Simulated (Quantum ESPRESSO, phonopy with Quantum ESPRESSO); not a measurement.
**KF (Carobbiite): from Born charge to LO-TO splitting**

How high does the longitudinal optical mode of KF (Carobbiite) lie, given the transverse one, the Born charge and ε∞?

Calculated with Quantum ESPRESSO 7.5; DFT PBE, scalar-relativistic, plane waves, GBRV ultrasoft pseudopotentials.

## (1) The relaxed structure

It takes space group Fm-3m (No. 225, cubic). The conventional cell has a = 5.398 Å, b = 5.398 Å, c = 5.398 Å, α = 90.00°, β = 90.00°, γ = 90.00°. Nearest to K lie 6 F at 2.70 Å. Nearest to F lie 6 K at 2.70 Å. Farther neighbours and most contacts between anions are not listed.

As a file:

```
K F
1.0
    -2.69909    0.00000    2.69909
     0.00000    2.69909    2.69909
    -2.69909    2.69909    0.00000
K F
1 1
Direct
  0.00000 0.00000 0.00000
  0.50000 0.50000 0.50000
```

This is the cell after its relaxation at this level of theory, not the database cell from which that began.

## (2) What the response run gave

A linear-response run on the relaxed cell, with the response to an electric field; only its zone-centre results are used. Cutoff 45 Ry, k mesh 6×6×6.

The program printed:

```text
[banners, grids, parts of the stress and lines that vanish by symmetry left out]
Program PHONON v.7.5
     Reading xml data from directory:

[...]
Exchange-correlation= PBE
                           (   1   4   3   4   0   0   0)
[...]
(   3 q-points):
[...]
kinetic-energy cut-off    =      45.0000  Ry
     charge density cut-off    =     270.0000  Ry
     convergence threshold     =      1.0E-18
[...]
Exchange-correlation= PBE
                           (   1   4   3   4   0   0   0)
[...]
q = (   0.0000000   0.0000000   0.0000000 )
     49 Sym.Ops. (with q -> -q+G )
     G cutoff =  711.6975  (  19795 G-vectors)     FFT grid: ( 40, 40, 40)
     G cutoff =  474.4650  (  10849 G-vectors)  smooth grid: ( 32, 32, 32)
     number of k points=    16
[...]
Mode symmetry, O_h (m-3m)  point group:
[...]
Dielectric constant
[...]
End of electric fields calculation
          Dielectric constant in cartesian axis
          (       1.959785452      -0.000000000      -0.000000000 )
          (      -0.000000000       1.959785452       0.000000000 )
          (      -0.000000000       0.000000000       1.959785452 )
          Effective charges (d Force / dE) in cartesian axis without acoustic sum rule applied (asr)
           atom    1  K     Mean Z*:        1.12760
      Ex  (        1.12760       -0.00000       -0.00000 )
      Ey  (       -0.00000        1.12760        0.00000 )
      Ez  (       -0.00000        0.00000        1.12760 )
           atom    2  F     Mean Z*:       -1.13195
      Ex  (       -1.13195        0.00000       -0.00000 )
      Ey  (        0.00000       -1.13195        0.00000 )
      Ez  (        0.00000       -0.00000       -1.13195 )
          Effective charges Sum: Mean:       -0.00435
[...]
Effective charges (d Force / dE) in cartesian axis with asr applied:
           atom    1  K     Mean Z*:        1.12978
[...]
atom    2  F     Mean Z*:       -1.12978
[...]
Representation #   1 modes #   1   2   3
[...]
End of self-consistent calculation
     Convergence has been achieved
     Representation #   2 modes #   4   5   6
[...]
End of self-consistent calculation
     Convergence has been achieved
[...]
Dielectric constant in cartesian axis
          (       1.959785452      -0.000000000      -0.000000000 )
          (      -0.000000000       1.959785452       0.000000000 )
          (      -0.000000000       0.000000000       1.959785452 )
          Effective charges (d Force / dE) in cartesian axis without acoustic sum rule applied (asr)
[...]
q = (    0.000000000   0.000000000   0.000000000 )
[...]
freq (    1) =      -0.090390 [THz] =      -3.015086 [cm-1]
     freq (    2) =      -0.090390 [THz] =      -3.015086 [cm-1]
     freq (    3) =      -0.090390 [THz] =      -3.015086 [cm-1]
     freq (    4) =       5.108629 [THz] =     170.405512 [cm-1]
     freq (    5) =       5.108629 [THz] =     170.405512 [cm-1]
     freq (    6) =       5.108629 [THz] =     170.405512 [cm-1]
[...]
Mode symmetry, O_h (m-3m)  point group:
     freq (   1-   3) =         -3.0  [cm-1]   --> T_1u G_15  G_4- I
     freq (   4-   6) =        170.4  [cm-1]   --> T_1u G_15  G_4- I
[...]
Mode symmetry, D_3d (-3m)  point group:
[...]
Representation #   1 mode #   1
[...]
End of self-consistent calculation
     Convergence has been achieved
     Representation #   2 modes #   2   3
[...]
End of self-consistent calculation
     Convergence has been achieved
     Representation #   3 mode #   4
[...]
Convergence has been achieved
     Representation #   4 modes #   5   6
[...]
Convergence has been achieved
[...]
q = (    0.500000000  -0.500000000   0.500000000 )
[...]
freq (    1) =       3.194043 [THz] =     106.541792 [cm-1]
     freq (    2) =       3.194043 [THz] =     106.541792 [cm-1]
     freq (    3) =       4.772838 [THz] =     159.204728 [cm-1]
     freq (    4) =       4.772838 [THz] =     159.204728 [cm-1]
     freq (    5) =       5.684502 [THz] =     189.614584 [cm-1]
     freq (    6) =       7.483961 [THz] =     249.638057 [cm-1]
[...]
Mode symmetry, D_3d (-3m)  point group:
     freq (   1-   2) =        106.5  [cm-1]   --> E_u  L_3'
     freq (   3-   4) =        159.2  [cm-1]   --> E_g  L_3
     freq (   5-   5) =        189.6  [cm-1]   --> A_2u L_2'
     freq (   6-   6) =        249.6  [cm-1]   --> A_1g L_1
[...]
Mode symmetry, D_4h(4/mmm) point group:
[...]
Representation #   1 mode #   1
[...]
Convergence has been achieved
     Representation #   2 mode #   2
[...]
Convergence has been achieved
     Representation #   3 modes #   3   4
[...]
End of self-consistent calculation
     Convergence has been achieved
     Representation #   4 modes #   5   6
[...]
End of self-consistent calculation
     Convergence has been achieved
[...]
q = (    0.000000000  -1.000000000   0.000000000 )
[...]
freq (    1) =       2.709249 [THz] =      90.370814 [cm-1]
     freq (    2) =       2.709249 [THz] =      90.370814 [cm-1]
     freq (    3) =       4.949316 [THz] =     165.091398 [cm-1]
     freq (    4) =       5.350316 [THz] =     178.467342 [cm-1]
     freq (    5) =       5.350316 [THz] =     178.467342 [cm-1]
     freq (    6) =       5.892087 [THz] =     196.538869 [cm-1]
[...]
Mode symmetry, D_4h(4/mmm) point group:
     freq (   1-   2) =         90.4  [cm-1]   --> E_u  X_5' M_5'
     freq (   3-   3) =        165.1  [cm-1]   --> A_2u X_4' M_4'
     freq (   4-   5) =        178.5  [cm-1]   --> E_u  X_5' M_5'
     freq (   6-   6) =        196.5  [cm-1]   --> A_2u X_4' M_4'

   JOB DONE.
```

```tsv
quantity	value
cell volume Ω (Å³)	39.326
mass of K (u)	39.098
mass of F (u)	18.998
Born charge of K, raw (e)	1.128
Born charge of F, raw (e)	-1.132
ε∞	1.960
ω(TO) after the sum rule (cm⁻¹)	170.4
```

## (3) The calculation

The charges must sum to zero over the cell; taking off their mean, -0.002 e, leaves Z* = 1.130 e on K. In the polar mode K moves against F, so the reduced mass is μ = 39.10 × 19.00 / 58.10 = 12.786 u.

A longitudinal wave builds up a field that adds to the restoring force: ω(LO)² = ω(TO)² + 4π Z*² / (μ Ω ε∞), in Hartree atomic units. With μ = 23307 electron masses and Ω = 265.39 bohr³ the second term is 1.3232e-06 Ha², or 63740 cm⁻² (1 Ha = 219474.6 cm⁻¹).

So ω(LO) = √(29050 + 63740) = 304.6 cm⁻¹, and by the Lyddane-Sachs-Teller relation ε₀ = ε∞ (ω(LO)/ω(TO))² = 6.26.

## (4) Check against the program

The analysis program adds the same non-analytic term to the full matrix, here for q along (1 0 0).

The program printed:

```text
[banner, memory and clock lines left out]
Program DYNMAT v.7.5

     Reading Dynamical Matrix from file x.dyn1
     ...Force constants read
     ...epsilon and Z* read

     Polarizability (A^3 units)
     multiply by 0.757617 for Clausius-Mossotti correction
         3.003619   -0.000000   -0.000000
        -0.000000    3.003619    0.000000
        -0.000000    0.000000    3.003619

     IR activities are in (D/A)^2/amu units

# mode   [cm-1]    [THz]      IR
    1     -0.00   -0.0000    0.0000
    2      0.00    0.0000    0.0000
    3      0.00    0.0000    0.0000
    4    170.44    5.1095    2.3032
    5    170.44    5.1095    2.3032
    6    304.61    9.1319    2.3032
```

ε₀ comes from the program's run without a direction of q.

```tsv
quantity	by hand	program
ω(LO) (cm⁻¹)	304.6	304.6
ε₀	6.26	6.26
```

## (5) What came out

| Item | Value |
| --- | --- |
| TO mode | 170.4 cm⁻¹ |
| LO mode | 304.6 cm⁻¹ |
| static dielectric constant | 6.260 |

In words: The LO mode of KF (Carobbiite) lies at 305 cm⁻¹, 134 cm⁻¹ above the TO mode; the formula meets the program within 0.1 cm⁻¹, as it must for a cubic crystal with one polar mode. ω(LO)² − ω(TO)² goes with Z*²/ε∞: an error of 5 % in ε∞ would move the LO mode by 5.0 cm⁻¹, and semilocal functionals tend to overestimate ε∞. These are harmonic values at zero temperature, at the volume of this functional, for the structure held cubic; stability elsewhere in the zone is no part of this calculation.

Wall times in the study that this comes from, which may hold more runs than are used here (PBE, KF, 2 atoms, k-mesh 6×6×6, cutoff 45 Ry), on shared hosts:

| program | run | q-mesh | hardware | runs | wall time |
| --- | --- | --- | --- | --- | --- |
| Quantum ESPRESSO's pw.x | SCF | – | 2 MPI ranks of Arm Neoverse V2 | 1 | 3.5 s |
| Quantum ESPRESSO's ph.x | phonons by linear response | 2×2×2 | 2 MPI ranks of Arm Neoverse V2 | 1 | 1.8 min |
| Quantum ESPRESSO's dynmat.x | zone-centre modes, IR and Raman | – | 1 thread of Arm Neoverse V2 | 2 | 0.47 s each |

Each time is that of one step. Some steps read the files of earlier runs, which need not all be listed here.

[Host names and launcher messages were left out of these logs when they were recorded.]

[Logs are printed without paths, hosts, clocks, repeated set-up lines and the standing remarks that a program may print on its own settings, such as how far it seeks lower states.]

[Hosts, paths, dates, database ids (printed as entryN), source tags and the programs' standing remarks are cut or masked in the printed files.]
